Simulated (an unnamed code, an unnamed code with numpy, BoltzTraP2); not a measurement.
# CdBr2: deformation potentials from strained cells, part 2 of 2

Wanted: volume and shear deformation potentials of CdBr2, with elastic constants from the same runs. The cell was relaxed beforehand at this level; its volume lies 3.6 % under that of the starting entry.

unnamed code; DFT LDA, scalar-relativistic, plane waves, PAW.

So far. Step 5 (Strained cell: uniform, -0.5 %): The pressure is 0.40 GPa.

The database entry behind the starting cell has ideal inner coordinates that were not refined, so it need not match the best structure at ambient conditions.

## 8. Strained cell: along z, +0.5 %

A stretch along z gives the potentials and stresses for that axis.

The cell differs from the one that the last finished run ended in (a 6.517 → 6.548 Å, b 6.517 → 6.548 Å, c 6.519 → 6.548 Å).

File input.yaml:

```yaml
crystal:
  lattice:
    - [1.9563124622, 1.1294775267, 6.1461975828]
    - [-1.9563124622, 1.1294775267, 6.1461975828]
    - [0.0, -2.2589550534, 6.1461975828]
  atoms:
    - { symbol: Cd, position: [1.0, 0.0, 0.0] }
    - { symbol: Br, position: [0.2492492204, 0.2492492204, 0.2492492204] }
    - { symbol: Br, position: [0.7507507796, 0.7507507796, 0.7507507796] }
kpoints:
  mp_grid: { grid: [6, 6, 6] }
hamiltonian:
  xc: lda
scf:
  occupations: { method: gaussian, width: 0.01 }
  n_extra_bands: 6
output:
  forces: true
  stress: true
  eigenvalues: true
  eigenstates:
    kpoints:
      - [0.0, 0.0, 0.0]
      - [7.99e-07, 0.5, 0.5]
      - [0.5, 7.99e-07, 0.5]
      - [0.5, 0.5, 7.99e-07]
      - [-0.0001698, -0.175188453, 0.175013849]
      - [-0.0001698, 0.175013849, -0.175188453]
      - [-0.175188453, -0.0001698, 0.175013849]
      - [0.175013849, -0.0001698, -0.175188453]
      - [-0.175188453, 0.175013849, -0.0001698]
      - [0.175013849, -0.175188453, -0.0001698]
  write_potential: true
  volumetric_format: npy
relax:
  adjacent_minimum: "off"
  f_tol: 0.002
  max_steps: 30
```

The run is started by

```bash
dft run input.yaml --threads 2 --pin off --max-ram 5120MiB --backend cpu --events-out ev --progress --plain --runs-dir out
```

Numbers of over 12 decimals in the logs are rounded to 6 here.

Log:

```text
[...]
Crystal: 3 atoms, lattice volume = 81.484 Å³
Basis set: ecut = 420 eV, 1623 PW (Γ), FFT grids on a1−a2, a2, −a2+a3
Bands: 23, of which v1, the nominal top of the filled ones, is band 17 counted from 1 (16 counted from 0)
Symmetry: 12 space group operations
[...]
k-points: 32 of 216
[...]
k-point 31: bands = [... 13 lower, 4.0438, 4.0438, 4.7073, 4.7073, 8.8686, 9.8428, 12.8583, 12.8583, ... 2 higher]
--- Relaxed structure (4 steps of the walk, 3 accepted, 0 SCFs on fresh bases) ---
  F+E_penalty+E_count = -13508.06852975 eV   max|allowed force component| = 3.806e-4 eV/Å
  atoms:
    - { symbol: Cd, position: [1.0, -5.551115123125783e-17, 0.0] }
    - { symbol: Br, position: [0.249592, 0.249592, 0.249592] }
    - { symbol: Br, position: [0.750408, 0.750408, 0.750408] }
[key lines of the parts left out:]
SCF converged after 2 iterations
Free energy (F): -13508.068530 eV
Fermi energy:    6.066522 eV
P = ⅓ Tr σ = -0.0705 GPa (-0.705 kbar)
```

Run time: 5.2 s. Hardware: 2 threads of Intel Xeon Platinum 8488C (Sapphire Rapids), shared host; peak memory 0.42 GiB; 9.6 s of CPU time.

From the run's Fermi level; bands 1 to 17 are filled. Levels at the listed points:

| k1 | k2 | k3 | band 15 (eV) | band 16 (eV) | band 17 (eV) | band 18 (eV) | band 19 (eV) | band 20 (eV) |
| --- | --- | --- | --- | --- | --- | --- | --- | --- |
| 0 | 0 | 0 | -1.557 | -1.514 | -1.514 | 1.31 | 3.697 | 6.497 |
| 0 | 0.5 | 0.5 | -2.78 | -1.424 | -1.348 | 1.876 | 4.03 | 6.083 |
| 0.5 | 0 | 0.5 | -2.78 | -1.424 | -1.348 | 1.876 | 4.03 | 6.083 |
| 0.5 | 0.5 | 0 | -2.78 | -1.424 | -1.348 | 1.876 | 4.03 | 6.083 |
| -2.00e-4 | -0.1752 | 0.175 | -2.478 | -2.247 | -1.309 | 3.127 | 5.164 | 5.955 |
| -2.00e-4 | 0.175 | -0.1752 | -2.478 | -2.247 | -1.309 | 3.127 | 5.164 | 5.955 |
| -0.1752 | -2.00e-4 | 0.175 | -2.478 | -2.247 | -1.309 | 3.127 | 5.164 | 5.955 |
| 0.175 | -2.00e-4 | -0.1752 | -2.478 | -2.247 | -1.309 | 3.127 | 5.164 | 5.955 |
| -0.1752 | 0.175 | -2.00e-4 | -2.478 | -2.247 | -1.309 | 3.127 | 5.164 | 5.955 |
| 0.175 | -0.1752 | -2.00e-4 | -2.478 | -2.247 | -1.309 | 3.127 | 5.164 | 5.955 |

## 9. Strained cell: along z, -0.5 %

The opposite sign, so that central differences cancel the even orders.

The cell differs from the one that the last finished run ended in (a 6.548 → 6.491 Å, b 6.548 → 6.491 Å, c 6.548 → 6.491 Å, α 34.8 → 35.1°, β 34.8 → 35.1°, γ 34.8 → 35.1°).

Edit input.yaml of step 8 so:

```diff
@@ -2,5 +2,5 @@
   lattice:
-    - [1.9563124622, 1.1294775267, 6.1461975828]
-    - [-1.9563124622, 1.1294775267, 6.1461975828]
-    - [0.0, -2.2589550534, 6.1461975828]
+    - [1.9563124622, 1.1294775267, 6.0850413879]
+    - [-1.9563124622, 1.1294775267, 6.0850413879]
+    - [0.0, -2.2589550534, 6.0850413879]
   atoms:
```

Log:

```text
[...]
Crystal: 3 atoms, lattice volume = 80.673 Å³
Basis set: ecut = 420 eV, 1599 PW (Γ), FFT grids on a1−a2, a2, −a2+a3
Bands: 23, of which v1, the nominal top of the filled ones, is band 17 counted from 1 (16 counted from 0)
Symmetry: 12 space group operations
[...]
k-points: 32 of 216
[...]
k-point 31: bands = [... 13 lower, 4.1487, 4.1487, 4.8337, 4.8337, 9.0402, 9.9781, 12.9859, 12.9859, ... 2 higher]
--- Relaxed structure (4 steps of the walk, 3 accepted, 0 SCFs on fresh bases) ---
  F+E_penalty+E_count = -13508.06851515 eV   max|allowed force component| = 3.887e-4 eV/Å
  atoms:
    - { symbol: Cd, position: [1.0, 0.0, 5.551115123125783e-17] }
    - { symbol: Br, position: [0.248909, 0.248909, 0.248909] }
    - { symbol: Br, position: [0.751091, 0.751091, 0.751091] }
[key lines of the parts left out:]
SCF converged after 2 iterations
Free energy (F): -13508.068515 eV
Fermi energy:    6.203944 eV
P = ⅓ Tr σ = 0.0889 GPa (0.889 kbar)
```

The job ended after 5 s (2 threads; peak memory 0.42 GiB; 9.4 s of CPU time).

From the run's Fermi level; bands 1 to 17 are filled. Levels at the listed points:

| k1 | k2 | k3 | band 15 (eV) | band 16 (eV) | band 17 (eV) | band 18 (eV) | band 19 (eV) | band 20 (eV) |
| --- | --- | --- | --- | --- | --- | --- | --- | --- |
| 0 | 0 | 0 | -1.543 | -1.543 | -1.53 | 1.295 | 3.669 | 6.461 |
| 0 | 0.5 | 0.5 | -2.771 | -1.424 | -1.334 | 1.847 | 4.013 | 6.062 |
| 0.5 | 0 | 0.5 | -2.771 | -1.424 | -1.334 | 1.847 | 4.013 | 6.062 |
| 0.5 | 0.5 | 0 | -2.771 | -1.424 | -1.334 | 1.847 | 4.013 | 6.062 |
| -2.00e-4 | -0.1752 | 0.175 | -2.499 | -2.284 | -1.294 | 3.124 | 5.162 | 5.925 |
| -2.00e-4 | 0.175 | -0.1752 | -2.499 | -2.284 | -1.294 | 3.124 | 5.162 | 5.925 |
| -0.1752 | -2.00e-4 | 0.175 | -2.499 | -2.284 | -1.294 | 3.124 | 5.162 | 5.925 |
| 0.175 | -2.00e-4 | -0.1752 | -2.499 | -2.284 | -1.294 | 3.124 | 5.162 | 5.925 |
| -0.1752 | 0.175 | -2.00e-4 | -2.499 | -2.284 | -1.294 | 3.124 | 5.162 | 5.925 |
| 0.175 | -0.1752 | -2.00e-4 | -2.499 | -2.284 | -1.294 | 3.124 | 5.162 | 5.925 |

## 10. Deformation potentials

Levels of different cells share no zero. Differences between bands need none; single edges are taken against a deep semicore band.

This step: DFT LDA, scalar-relativistic, plane waves, PAW (unnamed code with numpy post-processing).

This step gave:

```yaml
conduction_volume_potential: -1.973 eV, from the deepest semicore band
valence_volume_potential: -1.581 eV, from the deepest semicore band
longitudinal_constants: 55.7, 55.7, 24.7 GPa, along x, y and z of the run's Cartesian frame, ions relaxed
modulus_for_uniform_scaling_voigt: 24.9 GPa
bulk_modulus: 20.4 GPa
volume_deformation_potential_of_the_gap: -0.392 eV, dE_gap/dlnV
pressure_coefficient_of_the_gap: -64.9 meV/GPa
```

Central differences at +-0.005; hydro per unit volume strain; mean over a degenerate set; potential at the nuclei: smooth potential under a Gaussian of 0.2 Å, mean over atoms; neither reference gives absolute potentials. Deformation, by row:

| strain | band | point | kx (Å⁻¹) | ky (Å⁻¹) | kz (Å⁻¹) | dE/d(strain), from the electrostatic potential at the nuclei (eV) | the same from the deepest semicore band (eV) | lowest branch less the mean (eV) | highest branch less the mean (eV) |
| --- | --- | --- | --- | --- | --- | --- | --- | --- | --- |
| hydro | conduction | Γ | 0 | 0 | 0 | - | -1.973 | - | - |
| hydro | conduction | F | -0.803 | -0.464 | 0.342 | - | 0.926 | - | - |
| hydro | valence | Γ-S_0 0.51 | 0.281 | -0.487 | 0 | - | -1.581 | - | - |
| xx | conduction | Γ | 0 | 0 | 0 | - | -2.992 | - | - |
| xx | conduction | F | -0.803 | -0.464 | 0.342 | - | 1.677 | - | - |
| xx | conduction | F | 0 | 0.927 | 0.342 | - | -1.233 | - | - |
| xx | valence | Γ-S_0 0.51 | 0.281 | -0.487 | 0 | - | -1.193 | - | - |
| xx | valence | Γ-S_0 0.51 | -0.281 | 0.487 | 0 | - | -1.192 | - | - |
| xx | valence | Γ-S_0 0.51 | -0.562 | 0 | 0 | - | -0.348 | - | - |
| zz | conduction | Γ | 0 | 0 | 0 | - | 0.063 | - | - |
| zz | conduction | F | -0.803 | -0.464 | 0.342 | - | 1.359 | - | - |
| zz | valence | Γ-S_0 0.51 | 0.281 | -0.487 | 0 | - | -2.938 | - | - |

One per cent more volume, by uniform scaling, moves the gap of 2.60 eV by -4 meV.

## 11. Summary of results

| Item | Value |
| --- | --- |
| conduction volume potential | -1.973 eV, from the deepest semicore band |
| valence volume potential | -1.581 eV, from the deepest semicore band |
| longitudinal constants | 55.7, 55.7, 24.7 GPa, along x, y and z of the run's Cartesian frame, ions relaxed |
| modulus for uniform scaling (Voigt) | 24.9 GPa |
| bulk modulus | 20.4 GPa |
| volume deformation potential of the gap | -0.392 eV, dE_gap/dlnV |
| pressure coefficient of the gap | -64.9 meV/GPa |

In words: The gap changes by -0.39 eV per unit of uniform volume strain, and by -65 meV per GPa of hydrostatic pressure. Uniform shrinking of the cell opens the gap. Pressure strains the axes unevenly, the soft one most, so the pressure coefficient follows from the strain along each axis and is not the volume potential over the bulk modulus. Differences between bands need no reference. Shifts of a single edge depend on the reference, and the one used here is not absolute. Spin–orbit coupling is left out, which can shift and split bands of the heavier elements. If the crystal is layered, the relaxed spacing and all that follows from it lack the dispersion forces that bind the layers. Below cubic symmetry pressure strains the axes unequally, so the pressure coefficient is built from the potentials along the axes and differs from −a/B.

[Launcher and loader lines and one remark on files are left out of these logs.]

[Logs are printed without paths, hosts, clocks, repeated set-up lines and the standing remarks that a program may print on its own settings, such as how far it seeks lower states.]

[Hosts, paths, dates, database ids (printed as entryN), source tags and the programs' standing remarks are cut or masked in the printed files.]
